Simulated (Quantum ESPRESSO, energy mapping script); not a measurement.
# NaFeO2: J from the energies of magnetic orders (isotropic strain to volume × 0.94), part 2 of 2

Wanted: the magnetic order of NaFeO2, its couplings and an estimate of its ordering temperature, by PBE+U (4.5 eV), QE, GBRV.

PBE with U = 4.5 eV on Fe d, ortho-atomic projectors; plane waves, U on orthogonalised atomic orbitals unless named otherwise, collinear spin, no spin–orbit coupling.

So far. Step 3 (Compensated +− start in cell A (8 atoms)): The run ends antiferromagnetic, 115.98 meV a magnetic atom below the parallel order of its cell. Step 4 (Run 3 (parallel; cell B, 8 atoms)): The run ends ferromagnetic. For each magnetic atom its energy differs from the parallel run of the first cell by 0.01 meV, an error that one common reference would have brought in.

The database entry behind the starting cell differs from later determinations by our own check (an axis about 1.0 % short against later determinations), so it need not match the best structure at ambient conditions.

## (5) Compensated +− start in cell B (8 atoms)

Level of this step: PBE with U = 4.5 eV on Fe d, ortho-atomic projectors, GBRV potentials (Quantum ESPRESSO).

This order reverses 4 of the 6 neighbours at 2.96 Å and 2 of the 6 neighbours at 5.48 Å, counted for an average magnetic atom.

Contents of pw.in:

```
&control
  calculation = 'scf'
  prefix = 'pw'
  outdir = './tmp/'
  pseudo_dir = './pseudo/'
  verbosity = 'low'
/
&system
  ibrav = 0
  nat = 8
  ntyp = 4
  ecutwfc = 45
  ecutrho = 360
  nbnd = 50
  occupations = 'smearing'
  smearing = 'fd'
  degauss = 0.00367493
  nspin = 2
  starting_magnetization(1) = 0.2500
  starting_magnetization(2) = -0.2500
/
&electrons
  conv_thr = 2.0e-08
  electron_maxstep = 120
  mixing_beta = 0.3
  mixing_mode = 'plain'
/
ATOMIC_SPECIES
  Fe1 55.8450 Fe.upf
  Fe2 55.8450 Fe.upf
  Na 22.9898 Na.upf
  O 15.9990 O.upf
CELL_PARAMETERS angstrom
  -2.95711356 0.00000000 0.00000000
  0.00000000 5.12187093 0.00000000
  1.47855678 -0.85364516 -5.20293101
ATOMIC_POSITIONS crystal
  Fe1 0.25000000 0.75000000 0.50000000
  Fe2 0.75000000 0.25000000 0.50000000
  Na 0.00000000 0.00000000 0.00000000
  Na 0.50000000 0.50000000 0.00000000
  O 0.83300000 0.61100000 0.66600000
  O 0.33300000 0.11100000 0.66600000
  O 0.66700000 0.88900000 0.33400000
  O 0.16700000 0.38900000 0.33400000
K_POINTS automatic
  7 4 7 0 0 0
HUBBARD {ortho-atomic}
U Fe1-3d 4.5
U Fe2-3d 4.5
```

The run is started by

```
$ OMP_NUM_THREADS=1 mpirun -n 4 pw.x -nk 4 -in pw.in > pw.out
```

Output:

```text
[banner, memory and clock lines left out]
Program PWSCF v.7.5 starts
[...]
unit-cell volume          =     531.7914 (a.u.)^3
     number of atoms/cell      =            8
[...]
number of electrons       =        74.00
     number of Kohn-Sham states=           50
     kinetic-energy cutoff     =      45.0000  Ry
     charge density cutoff     =     360.0000  Ry
[...]
The total energy is F=E-TS. E is the sum of the following terms:
     one-electron contribution =    -510.10194518 Ry
     hartree contribution      =     291.71848344 Ry
     xc contribution           =    -117.43677466 Ry
     ewald contribution        =    -484.80091434 Ry
     Hubbard energy            =       0.22087838 Ry
     total magnetization       =     0.00 Bohr mag/cell
     absolute magnetization    =     8.90 Bohr mag/cell
     convergence has been achieved in  12 iterations
[key lines of the parts left out:]
!    total energy              =    -820.40027237 Ry
the Fermi energy is    11.7118 ev
```

It took 1.7 min on 4 MPI ranks of Arm Neoverse V1, shared host; peak memory 0.94 GiB; 6.9 min of CPU time.

The run ends antiferromagnetic, 116.80 meV a magnetic atom below the parallel order of its cell.

## (6) Run 5 (parallel; cell C, 8 atoms)

The parallel order again, as the reference for this cell.

This run holds the same structure in another cell (b 5.122 → 2.957 Å, c 5.476 → 10.545 Å, α 99.0 → 81.9°, β 105.7 → 81.9°, γ 90.0 → 60.0°).

Contents of pw.in:

```
&control
  calculation = 'scf'
  prefix = 'pw'
  outdir = './tmp/'
  pseudo_dir = './pseudo/'
  verbosity = 'low'
/
&system
  ibrav = 0
  nat = 8
  ntyp = 3
  ecutwfc = 45
  ecutrho = 360
  nbnd = 55
  occupations = 'smearing'
  smearing = 'fd'
  degauss = 0.00367493
  nspin = 2
  starting_magnetization(1) = 0.2500
/
&electrons
  conv_thr = 2.0e-08
  electron_maxstep = 120
  mixing_beta = 0.3
  mixing_mode = 'plain'
/
ATOMIC_SPECIES
  Fe 55.8450 Fe.upf
  Na 22.9898 Na.upf
  O 15.9990 O.upf
CELL_PARAMETERS angstrom
  1.47855678 -2.56093547 0.00000000
  2.95711356 0.00000000 0.00000000
  1.47855678 -0.85364515 10.40586202
ATOMIC_POSITIONS crystal
  Fe 0.75000000 0.75000000 0.75000000
  Fe 0.25000000 0.25000000 0.25000000
  Na 0.00000000 0.00000000 0.00000000
  Na 0.50000000 0.50000000 0.50000000
  O 0.61100000 0.61100000 0.16700000
  O 0.11100000 0.11100000 0.66700000
  O 0.88900000 0.88900000 0.33300000
  O 0.38900000 0.38900000 0.83300000
K_POINTS automatic
  8 8 8 0 0 0
HUBBARD {ortho-atomic}
U Fe-3d 4.5
```

Output:

```text
[banner, memory and clock lines left out]
Program PWSCF v.7.5 starts
[...]
unit-cell volume          =     531.7914 (a.u.)^3
     number of atoms/cell      =            8
[...]
number of electrons       =        74.00
     number of Kohn-Sham states=           55
     kinetic-energy cutoff     =      45.0000  Ry
     charge density cutoff     =     360.0000  Ry
[...]
The total energy is F=E-TS. E is the sum of the following terms:
     one-electron contribution =    -509.88121563 Ry
     hartree contribution      =     291.58317466 Ry
     xc contribution           =    -117.48744904 Ry
     ewald contribution        =    -484.80091414 Ry
     Hubbard energy            =       0.20329629 Ry
     total magnetization       =    10.00 Bohr mag/cell
     absolute magnetization    =    10.00 Bohr mag/cell
     convergence has been achieved in  11 iterations
[key lines of the parts left out:]
!    total energy              =    -820.38310787 Ry
the Fermi energy is    11.6436 ev
```

It took 1.9 min on 4 MPI ranks; peak memory 1 GiB.

The run ends ferromagnetic. For each magnetic atom its energy differs from the parallel run of the first cell by -0.01 meV, an error that one common reference would have brought in.

## (7) Run 6 (compensated +−; cell C, 8 atoms)

This order reverses 0 of the 6 neighbours at 2.96 Å and 6 of the 6 neighbours at 5.48 Å, counted for an average magnetic atom.

Changes to pw.in since step 6:

```diff
@@ -10,6 +10,6 @@
   nat = 8
-  ntyp = 3
+  ntyp = 4
   ecutwfc = 45
   ecutrho = 360
-  nbnd = 55
+  nbnd = 50
   occupations = 'smearing'
@@ -19,2 +19,3 @@
   starting_magnetization(1) = 0.2500
+  starting_magnetization(2) = -0.2500
 /
@@ -27,3 +28,4 @@
 ATOMIC_SPECIES
-  Fe 55.8450 Fe.upf
+  Fe1 55.8450 Fe.upf
+  Fe2 55.8450 Fe.upf
   Na 22.9898 Na.upf
@@ -35,4 +37,4 @@
 ATOMIC_POSITIONS crystal
-  Fe 0.75000000 0.75000000 0.75000000
-  Fe 0.25000000 0.25000000 0.25000000
+  Fe1 0.75000000 0.75000000 0.75000000
+  Fe2 0.25000000 0.25000000 0.25000000
   Na 0.00000000 0.00000000 0.00000000
@@ -46,2 +48,3 @@
 HUBBARD {ortho-atomic}
-U Fe-3d 4.5
+U Fe1-3d 4.5
+U Fe2-3d 4.5
```

Output:

```text
[banner, memory and clock lines left out]
Program PWSCF v.7.5 starts
[...]
unit-cell volume          =     531.7914 (a.u.)^3
     number of atoms/cell      =            8
[...]
number of electrons       =        74.00
     number of Kohn-Sham states=           50
     kinetic-energy cutoff     =      45.0000  Ry
     charge density cutoff     =     360.0000  Ry
[...]
The total energy is F=E-TS. E is the sum of the following terms:
     one-electron contribution =    -509.87903488 Ry
     hartree contribution      =     291.57930103 Ry
     xc contribution           =    -117.48620920 Ry
     ewald contribution        =    -484.80091414 Ry
     Hubbard energy            =       0.20349400 Ry
     total magnetization       =     0.00 Bohr mag/cell
     absolute magnetization    =     9.97 Bohr mag/cell
     convergence has been achieved in  11 iterations
[key lines of the parts left out:]
!    total energy              =    -820.38336320 Ry
the Fermi energy is    11.6496 ev
```

The job ended after 1.8 min (4 MPI ranks; peak memory 0.84 GiB; 7 min of CPU time).

The run ends antiferromagnetic, 1.74 meV a magnetic atom below the parallel order of its cell.

## (8) Mapping onto a Heisenberg model

Each energy difference is a sum of couplings weighted by the pairs that the order reverses. A few near shells are fitted to the differences by least squares. Energies are those extrapolated to zero occupation width, not the free energies F.

The orders side by side; each is measured from the parallel order in the same cell and on the same mesh:

```tsv
order	atoms	energy (meV a magnetic atom)	moments (μB)	moments kept as typed	opposed neighbours at 2.96, 5.48 Å
parallel in cell A	8	0.00	3.90	yes	0, 0
compensated +− in cell A	8	-115.98	3.83	yes	4, 4
parallel in cell B	8	0.00	3.90	yes	0, 0
compensated +− in cell B	8	-116.80	3.83	yes	4, 2
parallel in cell C	8	0.00	3.90	yes	0, 0
compensated +− in cell C	8	-1.74	3.90	yes	0, 6
```

The Heisenberg fit (each pair counts twice, positive J is ferromagnetic):

```tsv
pair	distance (Å)	neighbours	J (meV)
Fe–Fe	2.96	6	-14.5
Fe–Fe	5.48	6	-0.126
```

These orders cannot tell some unfitted shells from fitted ones: the value at 2.96 Å holds J(2.96) + J(5.12) + 2 J(7.82) and the value at 5.48 Å holds J(5.48) + 2 J(6.89); other unfitted shells add to the values wholly or in part. No temperature is drawn.

Adding the shell at 6.22 Å gives -14, -0.057 and -0.087 meV, an exact solve that tests nothing.

The script's first fit took in one more shell; these couplings were computed anew from the same energies.

Limits of this fit: it ranks the two lowest orders otherwise than their energies do.

## (9) Comparison

The first set of orders, under PBE+U (4.5 eV), QE, GBRV, isotropic strain to volume × 1, took 41 min of CPU time summed over its finished orders (seed run apart), these 38 min.

```tsv
quantity	this set	first set
J at 2.96 Å (3.02 Å in the first set), meV	-14.5	-11.3
J at 5.48 Å (5.59 Å in the first set), meV	-0.126	-0.103
```

The coupling that led in the first set goes from -11.3 to -14.5 meV.

## (10) What came out

| Property | Result |
| --- | --- |
| lowest order tried | compensated +− in cell B |
| largest fitted value (a combination of shells), Fe–Fe at 2.96 Å | -14.5 meV |

In words: Of the orders tried, NaFeO2 (isotropic strain to volume × 0.94) prefers the order “compensated +− in cell B” under PBE+U (4.5 eV), QE, GBRV, with 4 of 6 neighbours at 2.96 Å and 2 of 6 neighbours at 5.48 Å opposed. Orders that were not tried, spirals among them, may lie lower. The largest fitted value is -14 meV, at 2.96 Å. It is a combination of shells that these orders cannot split, so neither its size nor its sign can be laid on that pair alone. The orders also reverse pairs at 5.12 and 6.22 Å, which are not fitted, so the fitted values hold their part too. No fitted order reverses the pairs at 5.91 Å, so their coupling is unknown and is set to zero in the model. With 3 differences for 2 couplings the fit misses by 0.66 meV at most, a small part of the spread. Taking in the shell at 6.22 Å as well gives -14, -0.057 and -0.087 meV. The shorter fit, which has an equation to spare, is the one used. In the fitted orders moments change by up to 1.6 % against the parallel run of the same cell, so their size stays put. With a near shell that the orders cannot separate, no temperature is given.

[Logs and program files are shortened in this print: banners, set-up blocks, solver, clock and traceback lines can be left out without a mark of their own.]

[Logs are printed without paths, hosts, clocks, repeated set-up lines and the standing remarks that a program may print on its own settings, such as how far it seeks lower states.]

[Hosts, paths, dates, database ids (printed as entryN), source tags and the programs' standing remarks are cut or masked in the printed files.]

[Where a cell is said to come from a database of computed structures, the database is the Materials Project.]
